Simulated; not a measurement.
# Do the potentials matter for GW? SiO2 (Ima2) at Γ

How far do the atomic datasets move the G0W0 levels of SiO2 (Ima2)?

Method: G0W0 on LDA, plane waves, several kinds of atomic data.

**1. Starting point**

Symmetry: Ima2, No. 46, orthorhombic system. The conventional cell has a = 10.217 Å, b = 7.958 Å, c = 4.957 Å, α = 90.00°, β = 90.00°, γ = 90.00°. Nearest to Si lie 4 O at 1.61 to 1.62 Å. Nearest to O lie 2 Si at 1.62 Å. O has 2 Si at 1.61 Å nearest. Farther neighbours and most contacts between anions are not listed.

The cell and positions come from the Crystallography Open Database and are kept as given unless a step says otherwise.

**2. PAW set soft_1 data**

G0W0 replaces the xc potential by the self-energy, built once from these orbitals. Only a window of levels is corrected, while the sums run over the empty bands that the input names. This step takes PAW set soft_1 files.

This step: G0W0 on LDA, plane waves, PAW; PAW set soft_1.

The input, input.yaml:

```yaml
crystal:
  lattice:
    - [-5.1085, 3.97895, 2.47825]
    - [5.1085, -3.97895, 2.47825]
    - [5.1085, 3.97895, -2.47825]
  atoms:
    - { symbol: Si, position: [0.8566, 0.60183, 0.45843] }
    - { symbol: Si, position: [0.1434, 0.39817, 0.54157] }
    - { symbol: Si, position: [0.8566, 0.89817, 0.75477] }
    - { symbol: Si, position: [0.1434, 0.10183, 0.24523] }
    - { symbol: O, position: [0.87536, 0.7641, 0.26992] }
    - { symbol: O, position: [0.49418, 0.60544, 0.73008] }
    - { symbol: O, position: [0.87536, 0.10544, 0.61126] }
    - { symbol: O, position: [0.49418, 0.2641, 0.38874] }
    - { symbol: O, position: [0.9661, 0.79157, 0.67453] }
    - { symbol: O, position: [0.11704, 0.29157, 0.32547] }
    - { symbol: O, position: [0.09431, 0.59431, 0.5] }
    - { symbol: O, position: [0.09431, 0.09431, 0.0] }
kpoints:
  mp_grid: { grid: [2, 2, 2] }
hamiltonian:
  xc: lda
  pseudopotentials: { kind: paw, paw: { folder: soft_1 }, xc_functional: pbe }
scf:
  occupations: { method: fixed }
gw:
  n_empty_bands: 840
  ecut_chi: 150.0
  qp_bands: [v6, c3]
  qp_kpoints: [[0, 0, 0]]
  screening: { model: contour_deformation }
```

The run is started by

```console
dft run input.yaml --threads 2 --pin off --max-ram 73728MiB --backend cuda --events-out ev --progress --plain --runs-dir out --devices 1 --max-vram 13GiB
```

Numbers of over 12 decimals in the logs are rounded to 6 here.

The log of the run:

```text
GPUs: using 1 of 1 available (devices: 1).
Engine: dft, x86_64-unknown-linux-gnu
Pseudopotentials: kind: paw
Pseudopotential: Si, paw, valence charge 4, recommended cutoff 420 eV (normal), soft_1/Si.paw
Pseudopotential: O, paw, valence charge 6, recommended cutoff 420 eV (normal), soft_1/O.paw
Functional definition: SPW92
  exchange = slater_x
  correlation = pw_c
device memory: the entry about to start is reckoned to put 2.6 GiB on a device that reports 55.2 GiB free (of which the cap on the GPU budget leaves the run 13.0 GiB)
GPU FFT provider: cuFFT
GPU libraries: cuBLAS 13.8.2, cuFFT 12.4.0, cuSOLVER 12.3.4
Crystal: 12 atoms, lattice volume = 201.496 Å³
Basis set: ecut = 420 eV, 3965 PW (Γ)
Bands: 44, of which v1, the nominal top of the filled ones, is band 32 counted from 1 (31 counted from 0)
Symmetry: 4 space group operations
Space group: Ima2 (ITA 46), of the structure as read, at distance tolerance 5.9e-5 Å
k-points: 5 of 8
Non-local potential: Si, projectors of the file, l = 0: 2, l = 1: 2, l = 2: 1
Non-local potential: O, projectors of the file, l = 0: 2, l = 1: 2, l = 2: 1
PAW form: soft (Blöchl's): semilocal exchange-correlation on the pseudo side does not see the compensation charge
PAW frozen core: Si, regenerated for the run's functional, and the local potential with it (the file was generated under x = pbe(κ = 0.804, μ = 0.219515), c = pbe(β = 0.066725))
PAW frozen core: O, regenerated for the run's functional, and the local potential with it (the file was generated under x = pbe(κ = 0.804, μ = 0.219515), c = pbe(β = 0.066725))
PAW one-centre angular grid: Si, 110 points (default); XC on 64 Gauss nodes
PAW one-centre angular grid: O, 110 points (default); XC on 64 Gauss nodes
Initial density: superposition of atomic densities (chi_scale 0.1, normalization cell, long waves kept (reshape's long-wave potential 0.04 eV rms))
Initial wavefunctions: pseudopotential atomic-orbital guess
GPU buffer pool allocated for 110592 grid points (all kernels)
GPU transforms: local potential and band sums: pruned to the plane-wave sphere, on 48×48×48
Functional: x = slater, c = lda
SCF iter   1: F=—  HF=-6896.828253 eV  |F-HF|=—  |Δ(HF+E_count)|=         —  Δρ=1.08e-1  dr2=2.11e1  ethr=3.10e-3  ⟨swp⟩=4.8  Hψ=909  notcnv=0  defer=41
preconditioner: auto → Resta (q_TF=auto, 2.254 Å⁻¹)  ε∞=2.4  [insulator: Δε(μ)=7.283 eV  Ē_g=17.657 eV  n_scr=44 (ndim 8)  ℏωp=20.9 eV  f_vac=0.247  ε∞_Penn≈2.4]
SCF iter   2: F=—  HF=-6890.904648 eV  |F-HF|=—  |Δ(HF+E_count)|=    5.92e0  Δρ=3.92e-2  dr2=1.25e0  ethr=3.10e-3  ⟨swp⟩=4.0  Hψ=618  notcnv=0  defer=42
SCF iter   3: F=—  HF=-6890.615052 eV  |F-HF|=—  |Δ(HF+E_count)|=   2.90e-1  Δρ=1.73e-2  dr2=3.70e-1  ethr=1.95e-3  ⟨swp⟩=3.0  Hψ=332  notcnv=0  defer=48
SCF iter   4: F=—  HF=-6890.530622 eV  |F-HF|=—  |Δ(HF+E_count)|=   8.44e-2  Δρ=1.25e-3  dr2=5.40e-3  ethr=5.78e-4  ⟨swp⟩=3.0  Hψ=371  notcnv=0  defer=50
SCF iter   5: F=—  HF=-6890.534538 eV  |F-HF|=—  |Δ(HF+E_count)|=   3.92e-3  Δρ=9.39e-4  dr2=1.58e-3  ethr=8.43e-6  ⟨swp⟩=3.2  Hψ=368  notcnv=0  defer=50
SCF iter   6: F=—  HF=-6890.534733 eV  |F-HF|=—  |Δ(HF+E_count)|=   1.95e-4  Δρ=3.69e-4  dr2=2.82e-4  ethr=2.47e-6  ⟨swp⟩=2.4  Hψ=353  notcnv=0  defer=50
SCF iter   7: F=—  HF=-6890.534929 eV  |F-HF|=—  |Δ(HF+E_count)|=   1.97e-4  Δρ=6.13e-5  dr2=1.63e-5  ethr=4.40e-7  ⟨swp⟩=2.4  Hψ=329  notcnv=0  defer=50
SCF iter   8: F=—  HF=-6890.534994 eV  |F-HF|=—  |Δ(HF+E_count)|=   6.49e-5  Δρ=1.78e-5  dr2=8.33e-7  ethr=2.54e-8  ⟨swp⟩=2.0  Hψ=316  notcnv=0  defer=46
SCF iter   9: F=—  HF=-6890.534998 eV  |F-HF|=—  |Δ(HF+E_count)|=   3.32e-6  Δρ=1.91e-5  dr2=5.52e-7  ethr=1.56e-10  ⟨swp⟩=16.0  Hψ=1329  notcnv=0
SCF iter  10: F=-6890.534998 eV  HF=-6890.534998 eV  |F-HF|=2.48e-8  |Δ(HF+E_count)|=   3.45e-9  Δρ=2.36e-6  dr2=1.04e-8  ethr=1.56e-10  ⟨swp⟩=4.0  Hψ=771  notcnv=0
SCF 1 converged in 10 iterations: F = -6890.534998 eV  dr2 = 1.04e-8
[...]
device memory: the entry about to start is reckoned to put 3.2 GiB on a device that reports 54.4 GiB free (of which the cap on the GPU budget leaves the run 13.0 GiB)
NSCF: frozen V_eff on 5 k-points
[...]
device memory: the entry about to start is reckoned to put 4.8 GiB on a device that reports 54.4 GiB free (of which the cap on the GPU budget leaves the run 13.0 GiB)
NSCF: frozen V_eff on 5 k-points
G₀W₀ screening: q 1/5
[... further progress lines ...]
device memory: the entry about to start is reckoned to put 0.9 GiB on a device that reports 53.9 GiB free (of which the cap on the GPU budget leaves the run 13.0 GiB)
NSCF: frozen V_eff on 1 k-points
device memory: the entry about to start is reckoned to put 0.9 GiB on a device that reports 53.9 GiB free (of which the cap on the GPU budget leaves the run 13.0 GiB)
NSCF: frozen V_eff on 1 k-points
device memory: the entry about to start is reckoned to put 0.9 GiB on a device that reports 53.9 GiB free (of which the cap on the GPU budget leaves the run 13.0 GiB)
NSCF: frozen V_eff on 1 k-points
device memory: the entry about to start is reckoned to put 0.9 GiB on a device that reports 53.9 GiB free (of which the cap on the GPU budget leaves the run 13.0 GiB)
NSCF: frozen V_eff on 1 k-points
SCF converged after 10 iterations
Free energy (F): -6890.534998 eV
Harris-Foulkes:  -6890.534998 eV  (|F-HF|=2.48e-8)
Internal energy: -6890.534998 eV  (E = F + TS)
E sigma→0 (E₀):  -6890.534998 eV
Fermi energy:    -0.398345 eV
--- Per-component energies (eV) ---
  E_band       = -459.086249
  E_kinetic    = 1543.975207
  E_local      = -5680.352628  (includes V_loc(G=0)·N_el)
  E_nonlocal   = 527.873769
  E_hartree    = 2222.483128
  E_xc         = -789.603721
  E_vxc        = -919.852821  (∫ρ·V_xc dr)
  E_paw        = -3163.729378  (= ΣΔE_a)
  E_vpaw       = -375.703579  (= ΣTr[D̂ρ^β])
  E_aug_tail   = 0.006818  (compensation charges beyond the density's cutoff)
  E_ewald      = -1552.300889
  E_core_change = 1.112695  (= ΣΔE_core)
  E_smearing   = -0.000000  (= −TS)
  E_closure    = -0.000000  (closes the sum)
  Σ components = -6890.534998   (vs F -6890.534998, Δ=0.00e0)
--- Band table (eV; the first three rows and the last of 5) ---
  k-point 0: bands = [... 28 lower, -1.2624, -1.1083, -0.8432, -0.6821, 5.2291, 8.6751, 8.6938, 8.7506, ... 8 higher]
  k-point 1: bands = [... 28 lower, -1.1169, -1.1105, -0.7210, -0.5863, 6.2875, 6.9127, 8.5873, 8.6907, ... 8 higher]
  k-point 2: bands = [... 28 lower, -1.2985, -1.2985, -0.5638, -0.5638, 7.5775, 7.5775, 8.4628, 8.4628, ... 8 higher]
  k-point 4: bands = [... 28 lower, -1.3942, -0.9795, -0.5093, -0.4862, 7.0868, 7.1694, 7.8620, 8.0405, ... 8 higher]
--- G₀W₀: contour deformation, 6 samples at zero and on the imaginary axis and 1 off it, 8 q-points, 840 empty bands' worth ---
  eigenvalues of the whole cell's RPA ε∞ on this k-mesh (on a slab, of 1 + 4πα/V) = 1.9676, 2.0286, 2.0784; static W/v taken at q = 0 is 0.491923
    ik  band        ε_KS         Σx   Σc(E_QP)       V_xc       Z   E_QP_lin       E_QP  E_QP is
     0    27     -1.6513   -25.8244     4.0299   -19.8124  0.8009    -3.6716    -3.6334  root
     0    28     -1.4708   -25.7235     4.0256   -19.7400  0.8013    -3.4659    -3.4286  root
     0    29     -1.2624   -26.0899     4.0556   -20.0975  0.8010    -3.2349    -3.1992  root
     0    30     -1.1083   -26.0845     3.9679   -20.2116  0.8035    -3.0464    -3.0131  root
     0    31     -0.8432   -26.5679     3.9802   -20.7178  0.8035    -2.7442    -2.7131  root
     0    32     -0.6821   -26.2990     3.9614   -20.4689  0.8036    -2.5821    -2.5508  root
     0    33      5.2291    -6.2077    -3.0304   -10.7033  0.8764     6.7057     6.6943  root
     0    34      8.6751    -5.3803    -3.4383   -10.5798  0.8638    10.4570    10.4363  root
     0    35      8.6938    -5.8789    -3.3116   -10.8329  0.8744    10.3531    10.3362  root
```

Run time: 15 s. Hardware: 1 × NVIDIA H100 80GB HBM3 (shared by 6 runs) with 2 threads of AMD EPYC 7R13 (Zen 3), shared host; peak memory 1.6 GiB; 18 s of CPU time.

Numbers from this step:

```
bands summed                                 : 872
RPA ε∞ on this mesh (eigenvalues)            : 1.968, 2.029, 2.078
plane waves in the screening matrix          : 817
q-points in the mesh                         : 8
least direct G0W0 gap on the computed points : 9.245 eV
```

**3. Hard PAW data**

This step: G0W0 on LDA, plane waves, PAW.

Edit input.yaml of step 2 so:

```diff
@@ -22,3 +22,3 @@
   xc: lda
-  pseudopotentials: { kind: paw, paw: { folder: soft_1 }, xc_functional: pbe }
+  pseudopotentials: { kind: paw, source: dft }
 scf:
```

The log of the run:

```text
GPUs: using 1 of 1 available (devices: 1).
[...]
GPU FFT provider: cuFFT
GPU libraries: cuBLAS 13.8.2, cuFFT 12.4.0, cuSOLVER 12.3.4
Crystal: 12 atoms, lattice volume = 201.496 Å³
Basis set: ecut = 930 eV, 13019 PW (Γ)
Bands: 44, of which v1, the nominal top of the filled ones, is band 32 counted from 1 (31 counted from 0)
[... 1 set-up line left out ...]
[...]
k-points: 5 of 8
[...]
GPU buffer pool allocated for 512000 grid points (all kernels)
[...]
SCF iter   1: F=—  HF=-6896.936607 eV  |F-HF|=—  |Δ(HF+E_count)|=         —  Δρ=1.10e-1  dr2=2.14e1  ethr=3.10e-3  ⟨swp⟩=5.6  Hψ=1073  notcnv=0  defer=49
[...]
SCF iter  10: F=-6890.292058 eV  HF=-6890.292058 eV  |F-HF|=5.04e-8  |Δ(HF+E_count)|=   1.21e-7  Δρ=3.40e-6  dr2=2.20e-8  ethr=1.56e-10  ⟨swp⟩=16.6  Hψ=1289  notcnv=0
SCF 1 converged in 10 iterations: F = -6890.292058 eV  dr2 = 2.20e-8
[...]
NSCF: frozen V_eff on 5 k-points
[...]
G₀W₀ screening: q 1/5
[... further progress lines ...]
[...]
SCF converged after 10 iterations
Free energy (F): -6890.292058 eV
[...]
Internal energy: -6890.292058 eV  (E = F + TS)
E sigma→0 (E₀):  -6890.292058 eV
Fermi energy:    -0.382990 eV
[...]
--- Band table (eV; the first three rows and the last of 5) ---
  k-point 0: bands = [... 28 lower, -1.2479, -1.0950, -0.8294, -0.6667, 5.2475, 8.6875, 8.7012, 8.7669, ... 8 higher]
  k-point 1: bands = [... 28 lower, -1.1040, -1.0975, -0.7067, -0.5710, 6.3077, 6.9288, 8.6012, 8.6986, ... 8 higher]
  k-point 2: bands = [... 28 lower, -1.2859, -1.2859, -0.5489, -0.5489, 7.5953, 7.5953, 8.4738, 8.4738, ... 8 higher]
  k-point 4: bands = [... 28 lower, -1.3811, -0.9664, -0.4941, -0.4714, 7.1048, 7.1899, 7.8784, 8.0535, ... 8 higher]
[...]
0    27     -1.6377   -25.8248     3.9943   -19.8075  0.8008    -3.7005    -3.6606  root
     0    28     -1.4571   -25.7065     3.9886   -19.7231  0.8013    -3.4905    -3.4518  root
     0    29     -1.2479   -26.0804     4.0177   -20.0856  0.8009    -3.2624    -3.2250  root
     0    30     -1.0950   -26.0694     3.9282   -20.1975  0.8035    -3.0733    -3.0385  root
     0    31     -0.8294   -26.5500     3.9386   -20.7008  0.8034    -2.7725    -2.7399  root
     0    32     -0.6667   -26.2915     3.9211   -20.4587  0.8035    -2.6113    -2.5784  root
     0    33      5.2475    -6.1969    -3.0290   -10.6893  0.8766     6.7222     6.7108  root
     0    34      8.6875    -5.2984    -3.4610   -10.5261  0.8637    10.4749    10.4542  root
     0    35      8.7012    -5.8666    -3.3336   -10.8418  0.8742    10.3596    10.3428  root
```

Wall time 20 s (1 × NVIDIA H100 80GB HBM3 (shared by 6 runs) with 2 threads); peak memory 2.6 GiB.

Numbers from this step:

```
bands summed                                 : 872
RPA ε∞ on this mesh (eigenvalues)            : 1.966, 2.026, 2.076
plane waves in the screening matrix          : 817
q-points in the mesh                         : 8
least direct G0W0 gap on the computed points : 9.289 eV
```

**4. Norm-conserving data**

This step: G0W0 on LDA, plane waves, norm-conserving pseudopotentials.

Edit input.yaml of step 3 so:

```diff
@@ -22,3 +22,3 @@
   xc: lda
-  pseudopotentials: { kind: paw, source: dft }
+  pseudopotentials: { kind: nc }
 scf:
```

The log of the run:

```text
GPUs: using 1 of 1 available (devices: 1).
[...]
GPU FFT provider: cuFFT
GPU libraries: cuBLAS 13.8.2, cuFFT 12.4.0, cuSOLVER 12.3.4
Crystal: 12 atoms, lattice volume = 201.496 Å³
Basis set: ecut = 1142.878222 eV, 17641 PW (Γ)
Bands: 44, of which v1, the nominal top of the filled ones, is band 32 counted from 1 (31 counted from 0)
[... 1 set-up line left out ...]
[...]
k-points: 5 of 8
[...]
0    30     -1.1071   -26.1603     3.9517   -20.2632  0.8035    -3.0871    -3.0524  root
     0    31     -0.8444   -26.6369     3.9623   -20.7608  0.8035    -2.7907    -2.7581  root
     0    32     -0.6804   -26.3732     3.9431   -20.5176  0.8037    -2.6257    -2.5928  root
     0    33      5.2704    -6.2539    -3.0251   -10.7543  0.8767     6.7571     6.7456  root
     0    34      8.6884    -5.4129    -3.4533   -10.6359  0.8639    10.4789    10.4581  root
     0    35      8.7043    -5.9330    -3.3110   -10.8985  0.8748    10.3757    10.3587  root
[key lines of the parts left out:]
SCF converged after 10 iterations
Free energy (F): -4074.471852 eV
Fermi energy:    -0.396551 eV
```

The job ended after 20 s (1 × NVIDIA H100 80GB HBM3 (shared by 6 runs) with 2 threads; peak memory 3 GiB; 25 s of CPU time).

This step gave:

```
bands summed                                 : 872
RPA ε∞ on this mesh (eigenvalues)            : 1.960, 2.020, 2.069
plane waves in the screening matrix          : 817
least direct G0W0 gap on the computed points : 9.338 eV
```

**5. All-electron data**

This step: G0W0 on LDA, plane waves, all-electron datasets made for the crystal.

Edit input.yaml of step 4 so:

```diff
@@ -22,3 +22,3 @@
   xc: lda
-  pseudopotentials: { kind: nc }
+  pseudopotentials: { kind: all_electron }
 scf:
```

The log of the run:

```text
GPUs: using 1 of 1 available (devices: 1).
[...]
GPU FFT provider: cuFFT
GPU libraries: cuBLAS 13.8.2, cuFFT 12.4.0, cuSOLVER 12.3.4
Crystal: 12 atoms, lattice volume = 201.496 Å³
Basis set: ecut = 2640 eV, 62067 PW (Γ)
Bands: 72, of which v1, the nominal top of the filled ones, is band 60 counted from 1 (59 counted from 0)
[... 1 set-up line left out ...]
[...]
k-points: 5 of 8
[...]
0    58     -0.4153   -26.0929     3.9356   -20.2165  0.8042    -2.3904    -2.3560  root
     0    59     -0.1495   -26.5745     3.9475   -20.7196  0.8042    -2.0890    -2.0567  root
     0    60      0.0127   -26.3053     3.9294   -20.4703  0.8043    -1.9251    -1.8927  root
     0    61      5.9291    -6.2037    -3.0602   -10.6948  0.8772     7.3707     7.3600  root
     0    62      9.3647    -5.3719    -3.4841   -10.5753  0.8645    11.1034    11.0840  root
     0    63      9.3867    -5.8869    -3.4014   -10.8598  0.8751    10.9733    10.9581  root
[key lines of the parts left out:]
SCF converged after 11 iterations
Free energy (F): -47764.573167 eV
Fermi energy:    0.297114 eV
```

Wall time 51 s (1 × NVIDIA H100 80GB HBM3 (shared by 6 runs) with 2 threads); peak memory 7.9 GiB.

This step gave:

```yaml
bands_summed: 900
rpa_eps_infinity_on_this_mesh_eigenvalues: 1.975, 2.038, 2.087
plane_waves_in_the_screening_matrix: 817
least_direct_g0w0_gap_on_the_computed_points: 9.253 eV
```

**6. The levels at Γ**

LDA levels at Γ, in eV from the top filled level at Γ, which need not be the valence top:

```csv
band,PAW set soft_1,hard PAW,norm-conserving,all-electron
v6,-0.969,-0.971,-0.960,-0.970
v5,-0.789,-0.790,-0.786,-0.790
v4,-0.580,-0.581,-0.577,-0.581
v3,-0.426,-0.428,-0.427,-0.428
v2,-0.161,-0.163,-0.164,-0.162
v1,0.000,0.000,0.000,0.000
c1,5.911,5.914,5.951,5.916
c2,9.357,9.354,9.369,9.352
c3,9.376,9.368,9.385,9.374
```

G0W0 levels at Γ, in eV from the top filled level at Γ, which need not be the valence top:

```csv
band,PAW set soft_1,hard PAW,norm-conserving,all-electron
v6,-1.083,-1.082,-1.067,-1.080
v5,-0.878,-0.873,-0.870,-0.878
v4,-0.648,-0.647,-0.642,-0.648
v3,-0.462,-0.460,-0.460,-0.463
v2,-0.162,-0.162,-0.165,-0.164
v1,0.000,0.000,0.000,0.000
c1,9.245,9.289,9.338,9.253
c2,12.987,13.033,13.051,12.977
c3,12.887,12.921,12.952,12.851
```

Times are wall times on 1 × NVIDIA H100 80GB HBM3 (shared by 6 runs) with 2 threads of AMD EPYC 7R13 (Zen 3), shared host, good to a factor of about two.

```csv
data,cutoff (eV),plane waves,electrons,time,host memory (GiB)
PAW set soft_1,420,3965,64.0,15 s,1.6
hard PAW,930,13019,64.0,20 s,2.6
norm-conserving,1143,17641,64.0,20 s,3.0
all-electron,2640,62067,120.0,51 s,7.9
```

**7. Outcome**

- PAW set soft_1: direct gap at Γ 9.25 eV (start 5.91 eV)
- hard PAW: direct gap at Γ 9.29 eV (start 5.91 eV)
- norm-conserving: direct gap at Γ 9.34 eV (start 5.95 eV)
- all-electron: direct gap at Γ 9.25 eV (start 5.92 eV)
- settings: 2×2×2 mesh, 840 empty bands, screening to 150 eV

What this shows: Against the all-electron run, the direct G0W0 gap at Γ differs by −0.01 eV (PAW set soft_1), +0.04 eV (hard PAW) and +0.09 eV (norm-conserving), and the starting gap by −0.01, −0.002 and +0.03 eV. The largest difference in any level is +0.10 eV, for c3 on norm-conserving data. All runs share mesh, empty bands and screening cutoff, which are modest; harder data converge more slowly in bands, so part of the differences is basis error.

[Paths, hosts, dates, memory and timing lines, banners, echoed tables and standing remarks are left out of the program output.]

[Logs are printed without paths, hosts, clocks, repeated set-up lines and the standing remarks that a program may print on its own settings, such as how far it seeks lower states.]

[Runs of the session that timed out or met a known fault of the program may be left out.]

[Cells called generated may have been cut or substituted from an entry of the Crystallography Open Database or the Materials Project.]

[Hosts, paths, dates, database ids (printed as entryN), source tags and the programs' standing remarks are cut or masked in the printed files.]
